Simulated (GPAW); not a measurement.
# Energy-loss spectra of HfC at finite momentum

What would EELS show for HfC at finite q? The cell comes from an older database entry, whose edges can differ from later determinations, mostly by under a per cent.

Method: DFT, LDA, plane-wave PAW (GPAW data sets), scalar-relativistic, RPA, finite momentum transfer, in GPAW 26.7.0.

The database entry behind the starting cell differs from later determinations by our own check (about 0.2 % long), so it need not match the best structure at ambient conditions.

## 1. The starting structure

Symmetry: Fm-3m, No. 225, cubic system. Conventional cell: a = 4.650 Å, b = 4.650 Å, c = 4.650 Å, α = 90.00°, β = 90.00°, γ = 90.00°. Nearest to Hf lie 6 C at 2.33 Å. Nearest to C lie 6 Hf at 2.33 Å. Farther neighbours are not listed.

## 2. Ground state

First the ground state: is it a metal or has it a gap?

This step: DFT, LDA, plane-wave PAW (GPAW data sets), scalar-relativistic, ground state (GPAW 26.7.0).

File gs.py:

```python
from ase import Atoms
from ase.dft.bandgap import bandgap
from gpaw import GPAW, PW, FermiDirac

atoms = Atoms(['Hf', 'C'],
              cell=[[0.000000000000, 2.325000000000, 2.325000000000],
                    [2.325000000000, 0.000000000000, 2.325000000000],
                    [2.325000000000, 2.325000000000, 0.000000000000]],
              scaled_positions=[[0.500000000000, 0.500000000000, 0.500000000000],
                                [0.000000000000, 0.000000000000, 0.000000000000]],
              pbc=[True, True, True])
atoms.calc = GPAW(mode=PW(500), xc='LDA', kpts={'size': (8, 8, 8), 'gamma': True},
                  occupations=FermiDirac(0.05), maxiter=150, txt='gs.txt')
print('energy (eV)', atoms.get_potential_energy())
print('Fermi level (eV)', atoms.calc.get_fermi_level())
print('valence electrons', atoms.calc.get_number_of_electrons())
print('gap (eV)', bandgap(atoms.calc, output=None)[0])
print('direct gap (eV)', bandgap(atoms.calc, direct=True, output=None)[0])
atoms.calc.write('gs.gpw')
```

Command:

```bash
$ OMP_NUM_THREADS=1 python gs.py
```

Numbers of over 12 decimals in the logs are rounded to 6 here.

Output:

```text
__  _  _
 | _ |_)|_||  |
 |__||  | ||/\| - 26.7.0

Versions:
  Python: 3.12.14
  ASE:    3.29.0
  Numpy:  2.5.5
  Scipy:  1.18.1
  Libxc:  7.0.0

Input parameters:
  mode=PW(ecut=500.0),
  kpts=MonkhorstPack(size=(8, 8, 8), gamma=True),
  maxiter=150,
  occupations=Occupations(name='fermi-dirac', width=0.05, fixmagmom=False),
  xc=XC(name='LDA')

Diagonalizing LCAO Hamiltonian
Converting LCAO to pw mode

[...]
| band index |      eig [eV] | occ [0-2] |
|          0 |       -50.268 |     2.000 |
|          1 |       -18.926 |     2.000 |
|          2 |       -18.926 |     2.000 |
[...]
|         12 |        13.961 |     0.000 |
|         13 |        17.591 |     0.000 |

No gap
No difference between direct/indirect transitions

--- standard output ---
energy (eV) -20.451738
Fermi level (eV) 10.582047
valence electrons 16.0
gap (eV) 0.0
direct gap (eV) 0.0
[key lines of the parts left out:]
Converged in 8 steps
Free energy:     -20.453080
dipole moment: (-9.232207, -9.232207, -9.232207)  # |e|*Ang
```

Run time: 5.9 s. Hardware: 1 thread of Arm Neoverse V2, shared host; peak memory 0.13 GiB.

This step gave:

- energy: -20.45 eV
- Fermi energy: 10.58 eV
- electrons: 16

There are states at the Fermi level within the smearing, so the occupations stay smeared.

## 3. Bands for the response

The response needs many more empty bands than the density does.

This step: DFT, LDA, plane-wave PAW (GPAW data sets), scalar-relativistic, bands at fixed density (GPAW 26.7.0).

File nscf.py:

```python
from ase.dft.bandgap import bandgap
from gpaw import GPAW, FermiDirac

calc = GPAW('gs.gpw').fixed_density(kpts={'size': (13, 13, 13), 'gamma': True}, nbands=35, convergence={'bands': 29},
                                    occupations=FermiDirac(0.05), txt='nscf.txt')
print('gap (eV)', bandgap(calc, output=None)[0])
print('direct gap (eV)', bandgap(calc, direct=True, output=None)[0])
print('top band over the Fermi level (eV)', min(calc.get_eigenvalues(kpt=k)[28] for k in range(len(calc.get_ibz_k_points()))) - calc.get_fermi_level())
calc.write('full.gpw', mode='all')
```

Command:

```bash
$ OMP_NUM_THREADS=1 python nscf.py
```

Output:

```text
Diagonalizing LCAO Hamiltonian
Converting LCAO to pw mode
convergence criteria:
- Maximum integral of absolute [eigenst]ate change: 4e-08 eV^2 / valence electron
maximum number of iterations: 150

SCF iterations
|iter     |      energy | eigst |  dens |
|iter:   1||             | +3.24 |       |
|iter:   2||             | +1.31 |       |
|iter:   3||             | -0.31 |       |
[...]
|iter:   7||             | -6.35 |       |
|iter:   8||             | -7.21 |       |
|iter:   9||             | -7.89c|       |
SCF steps: 9
  __  _  _
 | _ |_)|_||  |
 |__||  | ||/\| - 26.7.0

Versions:
  Python: 3.12.14
  ASE:    3.29.0
  Numpy:  2.5.5
  Scipy:  1.18.1
  Libxc:  7.0.0

Input parameters:
  mode=PW(ecut=500.0),
  convergence={'bands': 29},
  gpts=array([18, 18, 18]),
  kpts=MonkhorstPack(size=(13, 13, 13), gamma=True),
  maxiter=150,
  nbands=35,
  occupations=Occupations(name='fermi-dirac', width=0.05, fixmagmom=False),
  parallel={},
  xc=XC(name='LDA')

--- standard output ---
gap (eV) 0.0
direct gap (eV) 0.0
top band over the Fermi level (eV) 37.114106
```

It took 32 s on 1 thread; peak memory 0.18 GiB.

## 4. Loss at finite momentum

At finite momentum transfer the loss function −Im 1/ε shows plasmons and single-particle transitions.

This step: DFT, LDA, plane-wave PAW (GPAW data sets), scalar-relativistic, RPA, finite momentum transfer (GPAW 26.7.0).

File eels.py:

```python
import numpy as np
from gpaw.response.df import DielectricFunction

df = DielectricFunction('full.gpw', frequencies={'type': 'nonlinear', 'domega0': 0.03, 'omega2': 8},
                        ecut=50,
                        eta=0.15,
                        nbands=29,
                        txt='df.txt')
for i, q_c in enumerate([[0.0769230769, 0.0000000000, 0.0000000000], [0.1538461538, 0.0000000000, 0.0000000000], [0.2307692308, 0.0000000000, 0.0000000000], [0.3076923077, 0.0000000000, 0.0000000000], [0.3846153846, 0.0000000000, 0.0000000000]]):
    df.get_eels_spectrum(xc='RPA', q_c=np.array(q_c), filename=f'eels_{i}.csv')
```

Command:

```bash
$ OMP_NUM_THREADS=1 python eels.py
```

Output:

```text
Using integrator: PointIntegrator
NonLinearFrequencyDescriptor(from 0.000 to 104.051 eV, 544 points)
Nonperiodic BCs:  [False False False]
Using integrator: PointIntegrator
NonLinearFrequencyDescriptor(from 0.000 to 104.051 eV, 544 points)
Nonperiodic BCs:  [False False False]
Using integrator: PointIntegrator

Calculating chi0 body with:
    Ground state adapter containing:
    Number of spins: 1
    Number of kpoints: 2197
    Number of irreducible kpoints: 84
    Number of completely occupied states: 5
    Number of partially occupied states: 9

    Linear response parametrization:
    q_c: [0.0769230769, 0.0, 0.0]
    Number of frequency points: 544
    Planewave cutoff: 50.0
    Number of bands: 29
    Number of planewaves: 15
    Broadening (eta): 0.15

Integrating chi0 body.

Symmetries of q_c:
    Direct symmetries (Uq -> q): 6
    Indirect symmetries (TUq -> q): 0
In total 6 allowed symmetries.

455 groups of equivalent kpoints. 79.289941% reduction.

Integral kind: spectral function
```

Run time: 60 s. Hardware: 1 thread; peak memory 0.22 GiB.

This step gave:

* centre of weight of the strongest loss peak in the window: 22.45 eV

The loss function −Im 1/ε(q,E) has structure finer than the step of the table below, so its rows give means over 2 eV, whole bins alone (the curve runs from 0 to 36 eV). Peaks (eV: height): q = 0.18 Å⁻¹ 21.5: 2.33, 24.2: 2.13; q = 0.36 Å⁻¹ 21.0: 1.98, 24.5: 1.98; q = 0.54 Å⁻¹ 20.7: 1.74, 22.3: 1.67, 24.7: 1.79; q = 0.72 Å⁻¹ 20.8: 1.53, 22.7: 1.51, 24.8: 1.60; q = 0.90 Å⁻¹ 20.7: 1.30, 25.0: 1.49.

The momentum lies along (-0.58, 0.58, 0.58); sum at mesh points, not converged in k. Table of loss function −Im 1/ε(q,E) by energy loss; means over each step:

```tsv
energy loss (eV)	q = 0.18 Å⁻¹	q = 0.36 Å⁻¹	q = 0.54 Å⁻¹	q = 0.72 Å⁻¹	q = 0.90 Å⁻¹
2	0.0558	0.0399	0.0257	0.0157	0.00941
4	0.0933	0.0903	0.0802	0.0682	0.0551
6	0.117	0.112	0.112	0.114	0.116
8	0.149	0.153	0.152	0.145	0.151
10	0.182	0.190	0.201	0.207	0.200
12	0.176	0.183	0.195	0.216	0.232
14	0.407	0.424	0.454	0.471	0.461
16	0.731	0.681	0.614	0.554	0.517
18	0.846	0.891	0.909	0.869	0.765
20	1.58	1.48	1.32	1.13	0.971
22	1.92	1.71	1.48	1.26	1.05
24	1.94	1.85	1.66	1.44	1.21
26	0.982	1.15	1.27	1.32	1.26
28	0.487	0.560	0.623	0.679	0.745
30	0.315	0.336	0.381	0.451	0.541
32	0.370	0.385	0.424	0.479	0.537
34	0.402	0.410	0.436	0.480	0.551
```

## 5. Summary of results

```yaml
centre_of_weight_of_the_strongest_loss_peak_in_the_window: 22.5 eV
```

In words: At q = 0.18 Å⁻¹ the loss function has distinct maxima near 21.5 eV, 24.2 eV and 34.1 eV. Heights and fine structure depend on the k-mesh and the broadening typed. Spin-orbit coupling is left out although heavy atoms are present. The window ends at 36 eV, and stronger loss can lie above it. 

[Machine, clock and banner lines and Python warnings are left out of the logs.]

[Logs are printed without paths, hosts, clocks, repeated set-up lines and the standing remarks that a program may print on its own settings, such as how far it seeks lower states.]

[Hosts, paths, dates, database ids (printed as entryN), source tags and the programs' standing remarks are cut or masked in the printed files.]
